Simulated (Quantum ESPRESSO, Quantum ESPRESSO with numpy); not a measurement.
## Carriers in InP

Aim: where do the bands of InP have their extrema, how heavy are electrons and holes, and what Seebeck coefficient follows?

Main program and level: Quantum ESPRESSO 7.5; DFT LDA, scalar-relativistic, plane waves, GBRV ultrasoft pseudopotentials.

Report form: the programs' logs are mostly left out.

The database entry behind the starting cell differs from later determinations by our own check (0.1 to 0.3 % short, probably kX units), so it need not match the best structure at ambient conditions.

### Step 1. Set-up

It takes space group F-43m (No. 216, cubic). The conventional cell has a = 5.861 Å, b = 5.861 Å, c = 5.861 Å, α = 90.00°, β = 90.00°, γ = 90.00°. In has 4 P at 2.54 Å nearest. Nearest to P lie 4 In at 2.54 Å. Farther neighbours are not listed.

### Step 2. A first look on a coarse mesh

A cheap first run: it tells metal from semiconductor and sets the mesh and the occupations of what follows.

Input file probe.in:

```
&control
   calculation = 'scf'
   prefix = 'x'
   outdir = './tmp'
   pseudo_dir = './pseudo'
   tprnfor = .true.
   tstress = .true.
   verbosity = 'high'
/
&system
   ibrav = 0
   nat = 2
   ntyp = 2
   ecutwfc = 40.0
   ecutrho = 240.0
   occupations = 'smearing'
   smearing = 'gaussian'
   degauss = 0.01
/
&electrons
   conv_thr = 1.0d-07
   mixing_beta = 0.7
   electron_maxstep = 100
/
ATOMIC_SPECIES
 In    114.8180  In.upf
 P      30.9738  P.upf
CELL_PARAMETERS angstrom
     0.000000000    2.930500000    2.930500000
     2.930500000    0.000000000    2.930500000
     2.930500000    2.930500000    0.000000000
ATOMIC_POSITIONS crystal
 In     0.000000000   0.000000000   0.000000000
 P      0.250000000   0.250000000   0.250000000
K_POINTS automatic
 6 6 6 0 0 0
```

Launch:

```console
OMP_NUM_THREADS=1 mpirun -n 4 pw.x -nk 4 -in probe.in > probe.out
```

Wall time 2.2 s (4 MPI ranks of Arm Neoverse V2, shared host); peak memory 0.08 GiB; 8.6 s of CPU time.

This step gave:

| Property | Result |
| --- | --- |
| free energy | -2023.1983 eV |
| energy per atom | -1011.5991 eV |
| volume per atom | 25.17 Å³ |
| pressure | -1.72 GPa |
| gap on the ground-state mesh | 0.4532 eV |

The cell starts stretched (-1.7 GPa), and the mesh shows a gap of 0.45 eV.

### Step 3. Ground state

The self-consistent density of the unstrained cell, on which its band runs build.

scf.in, as its differences from probe.in of step 2:

```diff
@@ -7,3 +7,2 @@
    tstress = .true.
-   verbosity = 'high'
 /
@@ -15,8 +14,7 @@
    ecutrho = 240.0
-   occupations = 'smearing'
-   smearing = 'gaussian'
-   degauss = 0.01
+   occupations = 'fixed'
+   nbnd = 11
 /
 &electrons
-   conv_thr = 1.0d-07
+   conv_thr = 1.0d-12
    mixing_beta = 0.7
@@ -35,2 +33,2 @@
 K_POINTS automatic
- 6 6 6 0 0 0
+ 10 10 10 0 0 0
```

Launch:

```console
OMP_NUM_THREADS=1 mpirun -n 4 pw.x -nk 4 -in scf.in > scf.out
```

The job ended after 5.1 s (4 MPI ranks; peak memory 0.08 GiB; 20 s of CPU time).

This step gave:

```yaml
free_energy: -2023.2133 eV
energy_per_atom: -1011.6066 eV
pressure: -1.86 GPa
gap_on_the_ground_state_mesh: 0.4574 eV
```

At this level the gap is 0.46 eV on the k-mesh of the self-consistent run, which can miss the band edges.

### Step 4. Band mesh and path

Transport needs the bands over the whole zone. They are solved at fixed density on 20×20×20 points, with empty bands.

Input file nscf.in:

```
&control
  verbosity = 'high'
   calculation = 'nscf'
   prefix = 'x'
   outdir = './tmp'
   pseudo_dir = './pseudo'
/
&system
  nbnd = 17
   ibrav = 0
   nat = 2
   ntyp = 2
   ecutwfc = 40.0
   ecutrho = 240.0
   occupations = 'fixed'
/
&electrons
  diago_full_acc = .true.
  diago_thr_init = 1.0d-9
   conv_thr = 1.0d-12
   mixing_beta = 0.7
   electron_maxstep = 100
/
ATOMIC_SPECIES
 In    114.8180  In.upf
 P      30.9738  P.upf
CELL_PARAMETERS angstrom
     0.000000000    2.930500000    2.930500000
     2.930500000    0.000000000    2.930500000
     2.930500000    2.930500000    0.000000000
ATOMIC_POSITIONS crystal
 In     0.000000000   0.000000000   0.000000000
 P      0.250000000   0.250000000   0.250000000
K_POINTS automatic
 20 20 20 0 0 0
```

Launch:

```console
OMP_NUM_THREADS=1 mpirun -n 4 pw.x -nk 4 -in nscf.in > nscf.out
```

Elapsed: 22 s, on 4 MPI ranks; peak memory 0.08 GiB; 87 s of CPU time.

Numbers from this step:

- gap on the band mesh: 0.4573 eV

### Step 5. Bands along a path

The levels are followed along a path through the zone.

A path through the symmetry points, for the eye.

bands.in, as its differences from nscf.in of step 4:

```diff
@@ -2,3 +2,3 @@
   verbosity = 'high'
-   calculation = 'nscf'
+   calculation = 'bands'
    prefix = 'x'
@@ -33,3 +33,12 @@
  P      0.250000000   0.250000000   0.250000000
-K_POINTS automatic
- 20 20 20 0 0 0
+K_POINTS crystal
+ 50
+   0.000000000  0.000000000  0.000000000 1
+  -0.062500000 -0.062500000  0.000000000 1
+  -0.125000000 -0.125000000  0.000000000 1
+  -0.187500000 -0.187500000  0.000000000 1
+  -0.250000000 -0.250000000  0.000000000 1
+  -0.312500000 -0.312500000  0.000000000 1
+  -0.375000000 -0.375000000  0.000000000 1
+  -0.437500000 -0.437500000  0.000000000 1
+      [... 42 more points cut here ...]
```

Launch:

```console
OMP_NUM_THREADS=1 mpirun -n 4 pw.x -nk 4 -in bands.in > bands.out
```

The job ended after 5 s (4 MPI ranks; peak memory 0.08 GiB; 20 s of CPU time).

The electronic bands at the labelled points (eV, zero at the Fermi or highest occupied level of the dense run; v1 is the highest filled band, c1 the lowest empty one):

```csv
point,v3,v2,v1,c1,c2,c3,c4
Γ,0.00,0.00,0.00,0.46,3.94,3.94,3.94
halfway,-3.43,-1.45,-1.45,2.31,2.96,6.24,6.24
X,-5.89,-2.37,-2.37,1.60,2.12,8.95,9.39
halfway,-5.85,-2.81,-2.27,1.88,2.73,8.18,8.55
U,-5.75,-3.38,-1.98,2.20,4.25,7.35,7.38
jump to K,-5.75,-3.38,-1.98,2.20,4.25,7.35,7.38
halfway,-3.89,-2.07,-0.59,2.66,4.52,4.86,5.06
Γ,0.00,0.00,0.00,0.46,3.94,3.94,3.94
halfway,-3.53,-0.57,-0.57,1.59,4.66,4.66,5.14
L,-5.85,-1.00,-1.00,1.29,4.70,4.70,6.88
halfway,-5.67,-2.76,-1.67,3.02,4.04,5.74,7.07
W,-5.74,-3.01,-2.99,4.18,4.24,5.39,6.04
halfway,-5.82,-2.71,-2.71,2.54,2.96,7.49,7.55
X,-5.89,-2.37,-2.37,1.60,2.12,8.95,9.39
```

On this path the gap is direct, 0.46 eV, with the valence top at Γ and the conduction bottom at Γ.

### Step 6. Effective masses

Central differences along 13 directions give the curvature at each extremum. Two step lengths are used, which the caption names.

Changes to bands.in since step 5:

```diff
@@ -34,11 +34,11 @@
 K_POINTS crystal
- 50
+ 159
    0.000000000  0.000000000  0.000000000 1
-  -0.062500000 -0.062500000  0.000000000 1
-  -0.125000000 -0.125000000  0.000000000 1
-  -0.187500000 -0.187500000  0.000000000 1
-  -0.250000000 -0.250000000  0.000000000 1
-  -0.312500000 -0.312500000  0.000000000 1
-  -0.375000000 -0.375000000  0.000000000 1
-  -0.437500000 -0.437500000  0.000000000 1
-      [... 42 more points cut here ...]
+   0.000000000  0.003731228  0.003731228 1
+   0.003731228  0.000000000  0.003731228 1
+   0.003731228  0.003731228  0.000000000 1
+   0.002638377  0.002638377  0.005276754 1
+  -0.002638377  0.002638377  0.000000000 1
+   0.002638377  0.005276754  0.002638377 1
+  -0.002638377  0.000000000  0.002638377 1
+      [... 151 more points cut here ...]
```

Run time: 13 s. Hardware: 4 MPI ranks; peak memory 0.08 GiB.

This step gave:

* gap: 0.4573 eV
* least direct gap at the extrema: 0.4573 eV

Principal masses from central differences at 0.008 and 0.03 1/Å; none where several bands meet, where no mass tensor could be fitted or where the gap at the point is too small for a parabola; 0.04 and 0.08 1/Å away from Γ, extrapolated to zero step, since the plane-wave count jumps with k. Band extrema:

```csv
band,point,k1,k2,k3,valleys in the zone,degeneracy,E - E_VBM (eV),direct gap there (eV),m1 (m_e),m2 (m_e),m3 (m_e),DOS mass of one valley (m_e),conductivity mass (m_e),non-parabolicity (1/eV)
conduction,Γ,0,0,0,1,1,0.4573,0.4573,0.0371,0.0371,0.0371,0.0371,0.0371,2.2
conduction,L,0,0,0.5,4,1,1.293,2.292,0.132,0.132,2.16,0.336,0.193,-
valence,Γ,0,0,0,1,3,0,0.4573,-,-,-,-,-,-
```

Cartesian directions of the cell. Directional masses, by row:

```csv
band,point,branch from the edge,offset from the edge (eV),m along 100 (m_e),m along 010 (m_e),m along 001 (m_e),m along 110 (m_e),m along 101 (m_e),m along 011 (m_e),m along 111 (m_e)
conduction,Γ,1,0,0.0371,0.0371,0.0371,0.0371,0.0371,0.0371,0.0371
conduction,L,1,0,0.193,0.193,0.193,0.354,0.133,0.133,0.148
valence,Γ,1,0,0.418,0.418,0.418,2.49,2.49,2.49,0.941
valence,Γ,2,0,0.418,0.418,0.418,0.418,0.418,0.418,0.941
valence,Γ,3,0,0.0369,0.0369,0.0369,0.0344,0.0344,0.0344,0.0337
```

The band alignment (eV, zero at the valence-band maximum):

```csv
,energy (eV)
conduction Γ,0.46
conduction L,1.29
valence Γ,0.00
valence Γ,0.00
valence Γ,0.00
```

The refined gap is 0.457 eV, within a few meV of the value on the ground-state mesh. The valence top is threefold here, which spin–orbit coupling would split.

### Step 7. Transport from the interpolated bands

The bands are interpolated by star functions and summed on a fine mesh. With rigid bands and one relaxation time τ, the Seebeck coefficient is free of τ and the conductivities scale with it.

This step: DFT LDA, scalar-relativistic, plane waves, GBRV ultrasoft pseudopotentials (Quantum ESPRESSO with numpy post-processing).

Numbers from this step:

```yaml
hole_density_of_states_mass_at_300_k: 1.33 m_e, all valleys
electron_density_of_states_mass_at_300_k: 0.0535 m_e, all valleys; rough where light
gap_used: 0.4573 eV
```

Rigid bands, constant relaxation time; rows that the mesh does not resolve are left out; x, y and z agree. Transport, by row:

```csv
T (K),"doping (cm^-3, + holes)",mu - E_VBM (eV),S x (uV/K),sigma/tau x (1/(Ω m s)),kappa_e/tau x (W/(m K s)),S² sigma/tau x (W/(m K² s)),"R_H, B along z (cm³/C)",Lorenz number (1e-8 V²/K²),conductivity mass (m_e),minority/majority carriers,mean S with tau ~ 1/DOS (uV/K)
300,-1.00e21,1.564,-33.8,1.02e20,7.57e14,1.17e11,-0.00488,2.47,0.276,2.10e-28,0.3
300,-3.00e20,1.371,-50.9,3.43e19,2.62e14,8.86e10,-0.0175,2.55,0.247,1.20e-24,16.3
300,-1.00e20,1.171,-17.2,1.42e19,1.07e14,4.20e9,-0.0588,2.51,0.198,8.30e-21,6.8
300,-3.00e19,0.8979,-22.4,7.05e18,5.12e13,3.54e9,-0.207,2.42,0.12,1.10e-15,-7.6
300,1.00e17,0.1538,749,6.17e15,3.52e10,3.46e9,76.7,1.9,0.457,2.50e-5,654.7
300,1.00e18,0.0941,551.1,6.18e16,3.38e11,1.88e10,7.67,1.82,0.456,2.50e-7,494.6
300,3.00e18,0.0652,456.7,1.86e17,1.01e12,3.87e10,2.55,1.82,0.456,2.70e-8,401.2
300,1.00e19,0.0326,354,6.22e17,3.39e12,7.79e10,0.756,1.82,0.453,2.30e-9,300.9
300,3.00e19,1.00e-4,261.8,1.89e18,1.03e13,1.30e11,0.245,1.81,0.447,2.20e-10,215
300,1.00e20,-0.0444,164.4,6.46e18,3.59e13,1.75e11,0.0688,1.85,0.436,1.20e-11,131.6
300,3.00e20,-0.109,87.3,1.92e19,1.21e14,1.46e11,0.0213,2.11,0.44,3.20e-13,61.4
300,1.00e21,-0.2454,42.6,5.79e19,4.11e14,1.05e11,0.00573,2.37,0.487,4.90e-16,24.3
600,-3.00e20,1.349,-88.9,3.40e19,5.83e14,2.68e11,-0.0176,2.86,0.249,1.80e-12,45.7
600,-1.00e20,1.151,-47.9,1.42e19,2.58e14,3.27e10,-0.0597,3.02,0.198,2.50e-10,22.5
600,-3.00e19,0.8854,-47.4,6.85e18,9.78e13,1.54e10,-0.212,2.38,0.123,1.40e-7,-5.3
600,-1.00e19,0.699,-78.5,3.18e18,4.18e13,1.96e10,-0.642,2.19,0.0887,1.60e-5,-21.6
600,-1.00e18,0.4762,-214.5,4.25e17,5.43e12,1.95e10,-6.31,2.13,0.0671,0.012,-168.4
600,-1.00e17,0.3747,-281.1,8.53e16,5.18e12,6.74e9,-30.3,10.1,-,0.46,-306.9
600,1.00e17,0.3337,-136.7,4.92e16,8.14e12,9.19e8,-41.4,27.6,-,0.46,-368.6
600,1.00e18,0.2457,510.8,7.06e16,6.15e12,1.84e10,1.38,14.5,0.405,0.016,-426.6
600,3.00e18,0.1894,521.4,1.90e17,3.99e12,5.18e10,1.99,3.5,0.445,0.0018,-126.1
600,1.00e19,0.1262,431.6,6.27e17,7.17e12,1.17e11,0.66,1.91,0.45,1.60e-4,281.1
600,3.00e19,0.0666,338.9,1.88e18,2.00e13,2.16e11,0.22,1.78,0.45,1.70e-5,283
600,1.00e20,-0.0054,238.1,6.25e18,6.81e13,3.54e11,0.0648,1.81,0.451,1.30e-6,196.1
600,3.00e20,-0.0892,152.7,1.84e19,2.16e14,4.30e11,0.0207,1.96,0.459,8.30e-8,114.5
600,1.00e21,-0.2361,82.1,5.72e19,7.57e14,3.86e11,0.00562,2.21,0.493,1.40e-9,50.2
900,-1.00e20,1.113,-87.5,1.42e19,4.57e14,1.09e11,-0.0612,3.58,0.199,1.30e-6,29
900,-3.00e19,0.8616,-78,6.53e18,1.54e14,3.98e10,-0.219,2.61,0.129,1.10e-4,-10.3
900,-1.00e19,0.6727,-116.2,2.94e18,6.02e13,3.98e10,-0.66,2.27,0.0961,0.0038,-48.7
900,-3.00e18,0.5296,-172.5,1.13e18,3.28e13,3.37e10,-1.98,3.22,-,0.075,-125.2
900,-1.00e18,0.4588,-179.9,6.18e17,3.94e13,2.00e10,-3.6,7.07,-,0.38,-179.3
900,-1.00e17,0.4219,-144.9,4.55e17,4.97e13,9.56e9,-4.54,12.1,-,0.91,-210.9
900,1.00e17,0.4139,-130.3,4.28e17,5.24e13,7.28e9,-4.68,13.6,-,0.91,-219
900,1.00e18,0.3804,-34.6,3.50e17,6.35e13,4.18e8,-4.69,20.2,-,0.4,-249.8
900,3.00e18,0.3261,209,3.34e17,6.86e13,1.46e10,-2.23,22.8,-,0.1,-295.5
900,1.00e19,0.2396,418.7,6.58e17,4.35e13,1.15e11,0.277,7.34,0.434,0.012,-290.6
900,3.00e19,0.1529,381.6,1.83e18,4.13e13,2.67e11,0.193,2.5,0.462,0.0013,-5.9
900,1.00e20,0.0518,287,6.03e18,1.02e14,4.96e11,0.0611,1.89,0.468,1.10e-4,194.3
900,3.00e20,-0.0553,199.1,1.78e19,3.07e14,7.05e11,0.0199,1.92,0.476,8.90e-6,149.9
900,1.00e21,-0.2195,117,5.61e19,1.06e15,7.67e11,0.00546,2.1,0.503,3.20e-7,75.9
```

Mean of the diagonal. Table of Seebeck coefficient by p-type doping:

```csv
p-type doping (cm^-3),300 K (μV/K),600 K (μV/K),900 K (μV/K)
1.0e17,749,-137,-130
1.0e18,551,511,-34.6
3.0e18,457,521,209
1.0e19,354,432,419
3.0e19,262,339,382
1.0e20,164,238,287
3.0e20,87.3,153,199
1.0e21,42.6,82.1,117
```

Density of states against energy, zero at the valence-band maximum; read off at these points:

```csv
energy (eV),density of states (states/eV/cell)
-1.50,1.55
-1.48,1.64
-1.40,1.53
-1.30,1.54
-1.20,1.53
-1.10,1.52
-1.00,1.45
-0.90,1.07
-0.80,0.916
-0.70,0.725
-0.60,0.657
-0.50,0.53
-0.40,0.447
-0.30,0.364
-0.20,0.291
-0.10,0.174
0.00,0.017
0.10,0
0.20,0
0.30,0
0.40,0
0.50,0.001
0.60,0.00200
0.70,0.004
0.80,0.004
0.90,0.008
1.00,0.009
1.10,0.017
1.20,0.0200
1.30,0.048
1.40,0.130
1.50,0.218
1.60,0.283
1.70,0.544
1.80,0.588
1.90,0.764
```

The hot, lightly doped rows show conduction by both carriers. Its onset is set by the gap, which a semilocal level does not get right.

Settings: bands on 20×20×20 points, 1607 star functions (5 a point), sums on 120×120×120; no shift of the gap.

The thermal density-of-states mass of electrons, 0.053 mₑ, differs from 0.037 mₑ from the curvature and the valley count: the sum on the mesh is rough for so light a band.

### Step 8. Results

| Item | Value |
| --- | --- |
| gap | 0.457 eV, direct |
| valence-band maximum | Γ |
| conduction-band minimum | Γ |
| electron masses (mₑ) | 0.0371, 0.0371, 0.0371 |
| hole masses along [100], from the top branch down (mₑ) | 0.418, 0.418, 0.0369 |
| hole masses along [111], from the top branch down (mₑ) | 0.941, 0.941, 0.0337 |
| Seebeck coefficient at 300 K, p-type 1e19 cm⁻³ (x, y, z) | 354, 354, 354 µV/K |

In words: InP has a direct gap of 0.46 eV at this level, from Γ to Γ, with conductivity masses of 0.037 mₑ (from the curvature) for electrons and 0.46 mₑ (thermal average) for holes. The conduction valley is nearly isotropic. It turns non-parabolic quickly (2.2 per eV), so the mass rises with filling. The valence top is 3-fold degenerate, so holes have several branches whose masses depend on direction. Spin–orbit coupling, left out here, would split a branch off, which lowers the hole density of states and the p-type Seebeck coefficient. At 1e20 cm⁻³ and 300 K the power factor over τ is larger for holes, by a factor of 42; equal relaxation times are assumed, which favours heavy bands. At low doping and high temperature, carriers excited across this gap cut the Seebeck coefficient and raise the Lorenz number. In a two-band k·p picture mₑ/m* = 1 + E_P/E_g, which gives a Kane energy of 12 eV: the mass scales with the gap, so a level that opens the gap makes the electrons heavier. Between 1e17 and 1e18 cm⁻³ the Seebeck coefficient of holes falls by 198 µV/K, the (k/e) ln 10 = 198 µV/K a decade of a non-degenerate gas. The Lorenz number goes from 1.90 there (1.86 for one parabolic band at constant τ) to 2.37 at 1e21 cm⁻³, near the degenerate limit of 2.44, in 1e-8 V²/K². Semilocal functionals usually give gaps that are too small, and light masses that are too light along with them. Spin–orbit coupling is left out, which can shift and split bands of the heavier elements.

[Launcher and loader lines and one remark on files are left out of these logs.]

[Logs are printed without paths, hosts, clocks, repeated set-up lines and the standing remarks that a program may print on its own settings, such as how far it seeks lower states.]

[Hosts, paths, dates, database ids (printed as entryN), source tags and the programs' standing remarks are cut or masked in the printed files.]
